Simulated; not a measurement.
# H_i (6-fold void) (+1) in a 72-atom cell of BeH2 (Ibam), part 2 of 2

Wanted: the geometry of H_i (6-fold void) at charge +1 in BeH2 (Ibam), and the states that it brings. We take a cell of 72 host atoms with 1 H put in.

Plane-wave PAW DFT, PBEsol; relaxation and single points of a defect supercell at fixed charge in a uniform background.

So far: Starting point; Relaxing the atoms, PBEsol.

## (2) Relaxing the atoms, PBEsol (continued)

Level of this step: plane-wave PAW DFT, PBEsol; relaxation of all atoms of a defect supercell at fixed charge in a uniform background.

Step by step (22 of 29):

| step | energy less that of the first step (eV) | largest force component (eV/Å) |
| --- | --- | --- |
| 1 | 0.0000 | 1.5765 |
| 2 | -0.9362 | 0.9281 |
| 4 | -1.6515 | 0.9936 |
| 5 | -2.0082 | 1.0400 |
| 6 | -2.3293 | 0.4875 |
| 8 | -2.8928 | 0.4720 |
| 9 | -3.0926 | 0.3297 |
| 10 | -3.2310 | 0.2094 |
| 12 | -3.3076 | 1.0298 |
| 13 | -3.3328 | 0.0468 |
| 14 | -3.3328 | 0.0469 |
| 16 | -3.3367 | 0.0363 |
| 17 | -3.3366 | 0.1740 |
| 18 | -3.3382 | 0.0166 |
| 20 | -3.3386 | 0.0634 |
| 21 | -3.3392 | 0.0290 |
| 22 | -3.3397 | 0.0186 |
| 24 | -3.3401 | 0.0279 |
| 25 | -3.3403 | 0.0505 |
| 26 | -3.3403 | 0.0730 |
| 28 | -3.3406 | 0.0293 |
| 29 | -3.3408 | 0.0069 |

Relaxation steps 15, 17, 19, 23, 27 were tried and not accepted.

The atoms that moved most (Å, from the sites as typed, ahead of the random displacement, the mean shift of all atoms taken out):

| atom | dx | dy | dz | length |
| --- | --- | --- | --- | --- |
| H73 | 1.059 | -1.384 | 0.750 | 1.897 |
| Be2 | 0.516 | -0.571 | -0.576 | 0.962 |
| H71 | 0.084 | 0.385 | -0.126 | 0.414 |
| Be15 | -0.029 | 0.205 | 0.228 | 0.308 |
| Be21 | -0.200 | -0.036 | -0.127 | 0.240 |
| H26 | -0.017 | 0.115 | -0.133 | 0.177 |
| H56 | -0.083 | 0.137 | 0.042 | 0.166 |
| H30 | 0.095 | -0.112 | -0.043 | 0.153 |

The largest force component ends at 0.0069 eV/Å, within the tolerance of 0.02 eV/Å. The energy fell by 3.34 eV, counted from the randomly displaced start.

Neighbours of H73 at the end:

| atom | distance (Å) |
| --- | --- |
| H71 | 0.792 |
| Be15 | 1.642 |
| H67 | 2.037 |
| H51 | 2.276 |
| H58 | 2.318 |
| H32 | 2.340 |
| H44 | 2.340 |
| H42 | 2.439 |

Among the atoms that came to bonding distance: H73–H71 0.79 Å (from 1.77).

## (3) Single point

The relaxed structure is kept and the sampling changed to a 2×2×2 shifted mesh. This run also reports how far each state near the gap is spread.

The sampling is now a 2×2×2 shifted mesh.

Contents of qp1.point/input.yaml:

```yaml
crystal:
  checkpoint: "../qp1.relax.run"
  host: checkpoint
total_charge: 1
basis:
  ecutwfc: 420
  xc_grid: 2
hamiltonian:
  xc: pbesol
kpoints:
  mp_grid: { grid: [2, 2, 2], shift: [0.5, 0.5, 0.5] }
scf:
  occupations: { method: fermi_dirac, width: 0.01 }
  max_iter: 80
output:
  forces: true
  eigenvalues: true
  charged_corrections:
    epsilon: [3.63, 3.74, 3.59]
    static_epsilon: [4.37, 5.16, 5.26]
    defect_position: [0.784311, 0.507423, 0.440851]
  eigenstates: { localisation: true }
  populations: true
  band_densities: [{ bands: [v1, v1] }, { bands: [c1, c1] }]
  write_density: true
  write_potential: true
  volumetric_format: npy
  elf: true
checkpoint:
  read: "../qp1.relax.run"
  write: "../qp1.point.run"
  compress: false
  write_wavefunctions: false
  write_every: 100000
```

On the command line:

```console
> dft run input.yaml --threads 4 --pin off --max-ram 7536MiB --backend cpu --events-out ev --progress --plain --runs-dir out
```

Numbers of over 12 decimals in the logs are rounded to 6 here.

Log:

```text
[...]
crystal.checkpoint: the structure is that of <dir>, a `relax` run, at its step 29: its result, under pbesol at a charge of 1 e; 73 atoms read, 0 with a starting moment; crystal.structure_sha256 for this input is
[...]
Crystal: 73 atoms, lattice volume = 527.207 Å³
Basis set: ecut = 420 eV, 10305 PW (Γ), exchange–correlation on 160×120×144 points (8 copies of the dense FFT grid, shifted against one another)
Bands: 121, of which v1, the nominal top of the filled ones, is band 48 counted from 1 (47 counted from 0)
Symmetry: 1 space group operations
[...]
k-points: 4 of 8 (time reversal used)
[...]
iter 1 solved again at ethr=1.70e-6 eV; its pass at ethr=3.10e-3 eV (dr2=1.63e-3 eV) is discarded
[...]
SCF iter   5: F=-2938.709182 eV  HF=-2938.709182 eV  |F-HF|=6.30e-9  |Δ(HF+E_count)|=   1.93e-7  Δρ=9.99e-7  dr2=7.56e-9  ethr=1.04e-10  ⟨swp⟩=11.2  Hψ=2723  notcnv=0
SCF 1 converged in 5 iterations: F = -2938.709182 eV  dr2 = 7.56e-9
[...]
SCF converged after 5 iterations
Free energy (F): -2938.709182 eV
[...]
Internal energy: -2938.709182 eV  (E = F + TS)
E sigma→0 (E₀):  -2938.709182 eV
Fermi energy:    1.511820 eV
[...]
--- Forces (eV/Å), atoms counted from 1 ---
  atom   1  Be    -0.00936291     0.00980281     0.01052125
  atom   2  Be     0.01639045    -0.01783070    -0.00366687
  [... 5 atoms left out ...]
  atom   8  Be     0.00615505    -0.01291885    -0.00762624
  [... 10 atoms left out ...]
  atom  19  Be     0.01532085    -0.07722650     0.01208789
  [... 4 atoms left out ...]
  atom  24  Be     0.00988169    -0.02357876    -0.01338212
  [... 2 atoms left out ...]
  atom  27  H     -0.00632034     0.01325085     0.00981563
  [... 8 atoms left out ...]
  atom  36  H     -0.01590048    -0.00421644     0.00519450
  [... 7 atoms left out ...]
  atom  44  H      0.00187894    -0.00526690     0.00180484
  [... 11 atoms left out ...]
  atom  56  H      0.00532756    -0.03779708     0.00293884
  [... 7 atoms left out ...]
  atom  64  H      0.01390088     0.00626852     0.00042697
  [... 6 atoms left out ...]
  atom  71  H      0.01517382     0.00546585    -0.02495949
  [... 1 atom left out ...]
  atom  73  H     -0.01325624     0.00526272     0.01271206
  max |Σ_I F_I| component: 7.42e-6 eV/Å
[...]
F Makov-Payne    = n/a  (the rows are of the electrons' constant alone; dft place-levels tells what screens the charge)
[...]
--- Band table (eV) ---
[...]
[... further k-points left out ...]
--- Löwdin populations: 73 sites ---
  site symbol       q [e]
     0     Be      0.5814
     1     Be      0.5768
  [... 5 atoms left out ...]
     7     Be      0.5789
  [... 10 atoms left out ...]
    18     Be      0.5763
  [... 4 atoms left out ...]
    23     Be      0.5783
  [... 2 atoms left out ...]
    26      H      1.5818
  [... 8 atoms left out ...]
    35      H      1.5733
  [... 7 atoms left out ...]
    43      H      1.5867
  [... 11 atoms left out ...]
    55      H      1.5676
  [... 7 atoms left out ...]
    63      H      1.5846
  [... 6 atoms left out ...]
    70      H      0.9892
  [... 1 atom left out ...]
    72      H      0.9812
  spilling = 0.062676 (of n_electrons = 96.000000)
--- Band densities, each state counted as filled ---
  window                                       electrons  max residual (eV)  cut levels
  bands: [v1, v1]                               2.000000             2.8e-9           0
  bands: [c1, c1]                               2.000000             2.0e-4           0
```

It took 18 s on 4 threads of Arm Neoverse V1, shared host; peak memory 1.5 GiB; 64 s of CPU time.

The column dr2 measures how far the density is from self-consistency, as an energy; F and HF (Harris–Foulkes) agree once it is small.

Under PBEsol at a 2×2×2 shifted mesh the largest force component on this structure is 0.08 eV/Å.

States next to the filling edge at the first k-point, on the run's own zero (eigenstates.tsv). The participation number counts the atoms that a state is spread over, of 73; bands count from 0.

| spin | band | energy (eV) | occupation | participation | largest share on | share |
| --- | --- | --- | --- | --- | --- | --- |
| both | 42 | -1.589 | 2.00 | 42.8 | H60 | 0.05 |
| both | 43 | -1.535 | 2.00 | 42.2 | H44 | 0.07 |
| both | 44 | -1.456 | 2.00 | 40.1 | H25 | 0.06 |
| both | 45 | -1.420 | 2.00 | 38.4 | H70 | 0.08 |
| both | 46 | -1.276 | 2.00 | 41.4 | H47 | 0.06 |
| both | 47 | -1.062 | 2.00 | 52.0 | H52 | 0.04 |
| both | 48 | 4.157 | 0.00 | 33.6 | Be2 | 0.08 |
| both | 49 | 4.418 | 0.00 | 48.3 | H53 | 0.05 |
| both | 50 | 4.632 | 0.00 | 49.3 | H53 | 0.04 |
| both | 51 | 4.750 | 0.00 | 52.5 | Be15 | 0.05 |
| both | 52 | 4.844 | 0.00 | 61.6 | H42 | 0.03 |

Under PBEsol at the first k-point of a 2×2×2 shifted mesh, the highest filled state is spread over 52 of 73 atoms, and the lowest empty one, 5.22 eV above it, is spread over 34 of 73 atoms.

Valence electrons by atom (Löwdin), nearest atoms first, with the excess over far atoms of the same element, which can also hold differences between inequivalent host sites (the log counts sites from 0):

| atom | distance from the centre (Å) | electrons | excess |
| --- | --- | --- | --- |
| H71 | 1.58 | 0.989 | -0.590 |
| H64 | 1.78 | 1.585 | 0.006 |
| H44 | 1.86 | 1.587 | 0.008 |
| H36 | 1.89 | 1.573 | -0.006 |
| H73 | 1.90 | 0.981 | -0.598 |
| Be24 | 1.94 | 0.578 | 0.000 |
| H56 | 2.17 | 1.568 | -0.011 |
| H27 | 2.21 | 1.582 | 0.003 |

Smooth density of the highest filled band in the bc plane at fractional x = 0.784, through the centre, with atoms of Be and H within 0.45 Å of it.

Ten steps, logarithmic in the rise over the least value, from '_' (0.01 × 1e-2 Å⁻³) to '@' (8.70 × 1e-2 Å⁻³), each cell a mean:
```
____..::==++++--..__________..--++****==::..____
......--++****++::__________..--++**##++--..____
::::::--==****==::____......__..--++++==::____::
++++==----====--..__..------::....::--::..__..--
****++--::::::..____::==++++==::......______::==
++++==--::....____..--==++**==--..__________..--
------::..____..::--========--::..__________..::
......__......::--==++==--::....__________......
____..::--==------====--::______......____......
____::==**##**==--::--::..__..::====--..________
____--**%%@@%%**--........__..--++**++::________
____--++%%@@%%**--..________..--++**++--..______
____::==**####++::__________..::--====--..______
____..--++++++--....__________..::::--::::..____
____..::--------====--..__________....::::::::..
____..::--==++++**##++--..____________::--==--..
____....::--==++####**==::____________..--==--..
............::==++**++==::..____________..::::..
::----::......::::--======----::..____________..
--++++==--------::..::==++**++==::......______..
==****++====++++==--::--++####++--::::::..____..
::==++======++++++--::::==++**++==----::::..____
..::::::::::--====--....::--------==----::..____
______..::----::::..________..::==++++--::..____
```
Columns run along b (8.5 Å), rows up along c (9.6 Å). Atoms in or near the plane, at fractional coordinates: Be at (0.22, 0.39), Be at (0.28, 0.12), H at (0.59, 0.15), H at (0.10, 0.17), H at (0.50, 0.74), H at (0.28, 0.96), H at (0.21, 0.54), H at (0.69, 0.52), H at (0.40, 0.34), H at (0.90, 0.34), H at (0.00, 0.76).

Smooth density of the lowest empty band in the bc plane at fractional x = 0.784, through the centre, with atoms of Be and H within 0.45 Å of it.

Values in units of 1e-2 Å⁻³, 13 rows by 16 columns, each cell a mean:
```
0.1 0.4 0.7 0.9 0.6 0.3 0.2 0.1 0.1 0.2 0.3 0.3 0.1 0.0 0.0 0.1
0.4 0.4 0.5 0.8 0.4 0.1 0.0 0.0 0.1 0.1 0.2 0.3 0.2 0.1 0.1 0.2
2.3 1.8 1.1 1.0 0.6 0.3 0.1 0.0 0.0 0.1 0.1 0.1 0.1 0.1 0.2 1.0
1.7 1.8 1.2 0.9 0.6 0.4 0.2 0.1 0.1 0.1 0.1 0.1 0.0 0.0 0.2 0.8
0.4 0.5 0.6 0.6 0.5 0.2 0.1 0.1 0.1 0.1 0.1 0.1 0.1 0.1 0.1 0.2
0.1 0.1 0.2 0.3 0.1 0.1 0.1 0.1 0.1 0.1 0.1 0.4 0.3 0.2 0.2 0.1
0.1 0.2 0.3 0.3 0.2 0.1 0.1 0.1 0.1 0.2 0.2 0.2 0.2 0.2 0.2 0.2
0.2 0.2 0.2 0.2 0.3 0.3 0.2 0.1 0.1 0.3 0.6 0.8 0.4 0.1 0.1 0.2
0.2 0.2 0.2 0.3 0.2 0.2 0.3 0.2 0.1 0.2 0.6 0.8 0.6 0.2 0.1 0.2
0.2 0.2 0.2 0.3 0.4 0.4 0.3 0.2 0.1 0.1 0.3 0.4 0.3 0.1 0.1 0.1
0.1 0.1 0.1 0.2 0.7 1.4 1.3 0.6 0.2 0.2 0.3 0.3 0.3 0.1 0.0 0.0
0.2 0.4 0.5 0.6 0.8 1.7 1.7 0.9 0.3 0.2 0.3 0.6 0.5 0.2 0.1 0.0
0.2 0.4 0.7 1.1 0.8 1.0 0.8 0.5 0.2 0.2 0.2 0.2 0.3 0.2 0.1 0.1
```
Columns run along b (8.5 Å), rows up along c (9.6 Å). Atoms in or near the plane, at fractional coordinates: Be at (0.22, 0.39), Be at (0.28, 0.12), H at (0.59, 0.15), H at (0.10, 0.17), H at (0.50, 0.74), H at (0.28, 0.96), H at (0.21, 0.54), H at (0.69, 0.52), H at (0.40, 0.34), H at (0.90, 0.34), H at (0.00, 0.76).

Valence density in the bc plane at fractional x = 0.784, through the centre, with atoms of Be and H within 0.45 Å of it. It is the smooth field of the valence electrons, not physical close to the nuclei.

Ten steps, logarithmic in the rise over the least value, from '_' (0.0 e/Å³) to '@' (1.3 e/Å³), each cell a mean:
```
__::--++**####**==::..____::--++**####**==::..__
::--==++##%%%%##==::______..--==**####**==::..::
++++++++**%%%%**==::..::::------++****++==::--==
######********++==::--==++++==----======::::--++
%%%%##**++++======--==++####++--::::::::..::==**
######**============++**####**==::......::--==++
++++++====--====++**********++--..____..::--====
==----------==++**####**++==--::::......::======
--::::--==++==++++**##**++------====--::::--==--
....--++####**++++++++++==--==++**##++--::::::::
....--**%%@@%%**====--------==**%%@@%%++--::....
__..--**%%@@%%**==::::..::::==**%%@@%%**==::..__
..::--++######**==::..____..--++**####**==--..__
::--==++++++**++++--::____..::==++++**++++==--::
----++++++==++******==::....::--====++**####++==
====++++++++**##%%%%##==::..::------==**%%@@##++
========++++++##%%@@%%**--::..::::::--++##@@%%**
++============**##%%##**==--::::......--++****++
++**++====--==++++**********++--::......--======
**####**++==++++++++++**##%%%%**==::::::::::::==
**%%%%##**++******++++**%%@@@@##++====----::::--
++######**++**####**++++**%%%%##**++++++==--..::
::==++++++++******++==--==++******++++++==--....
__::--==++****++++--::..::--==++******++==::..__
```
Columns run along b (8.5 Å), rows up along c (9.6 Å). Atoms in or near the plane, at fractional coordinates: Be at (0.22, 0.39), Be at (0.28, 0.12), H at (0.59, 0.15), H at (0.10, 0.17), H at (0.50, 0.74), H at (0.28, 0.96), H at (0.21, 0.54), H at (0.69, 0.52), H at (0.40, 0.34), H at (0.90, 0.34), H at (0.00, 0.76).

From the caveats of place-levels on the PBEsol run of this state at a 2×2×2 shifted mesh, each cut to its opening words:

- charge +1: it parts from the run at its places by a charge that spreads by about 2.1 Å along one vector (1.1 Å or more is wide), by its potential at epsilon [3.63, 3.74, [...]
- charge +1: its alignment with the host at atomic sites is doubtful: the mean over the far sites moves by +0.1271 eV from their farther parts to their nearer, more than [...]
- charge +1: its alignment with the host at atomic sites is doubtful: the bonds of the host's hydrogens, which are not read, differ in the charged cell from the host's by [...]
- charge +1: the far atoms show a dipole or second moment of the defect's charge, for which the correction takes or leaves out 0.672 eV: further moments aren't read, and [...]

## (4) Results

```json
{
 "charge": "+1",
 "total moment": "none, the run has no spin polarisation",
 "energy gained in the first finished relaxation of this state as set up": "3.34 eV, from the start as set up",
 "largest displacement from the places given at the start": "1.90 Å",
 "neighbours of H73": "H 0.79, Be 1.64, H 2.04, H 2.28, H 2.32, H 2.34, H 2.34 Å",
 "highest filled state at the first k-point": "spread over 52 of 73 atoms",
 "lowest empty state at the first k-point": "5.22 eV above it, spread over 34 of 73 atoms"
}
```

In words: At charge +1 the cell relaxes by 3.34 eV from its start (a figure that depends in part on that start) in its first finished relaxation; after the last one (PBEsol) atoms stand up to 1.90 Å from the places given at the start; at the first k-point the highest filled state is spread over 52 of 73 atoms and the lowest empty one lies 5.22 eV above it. place-levels (PBEsol) holds charge +1 at 0 μB, and puts (+1/0) at 3.77 eV (no change of the lowest state) above the valence top, with a gap of 4.83 eV. The energy fell by 3.341 eV from the randomly displaced start; against the sites as typed, H73 ends farthest off, by 1.90 Å, once the mean shift is taken out. H73 ends 1.90 Å from where it was put, so the defect's name tells the start alone. Against a neutral run at the same places, place-levels reads the difference in charge as wide (2.15 Å where it is widest against the cell, wide from 1.13 Å); the carrier so read can be that of either run. Keep in mind: the images are only 8.0 Å apart; PBEsol makes the gap too small and tends to spread out bound carriers.

[Logs are printed without paths, hosts, clocks, repeated set-up lines and the standing remarks that a program may print on its own settings, such as how far it seeks lower states.]

[Hosts, paths, dates, database ids (printed as entryN), source tags and the programs' standing remarks are cut or masked in the printed files.]

[A defect's name tells the site on which it was built; relaxed atoms can leave that site.]

[For some hosts the program warned that the k-mesh of the response run may be too coarse for force constants and the static dielectric constant; such warnings are not shown here.]
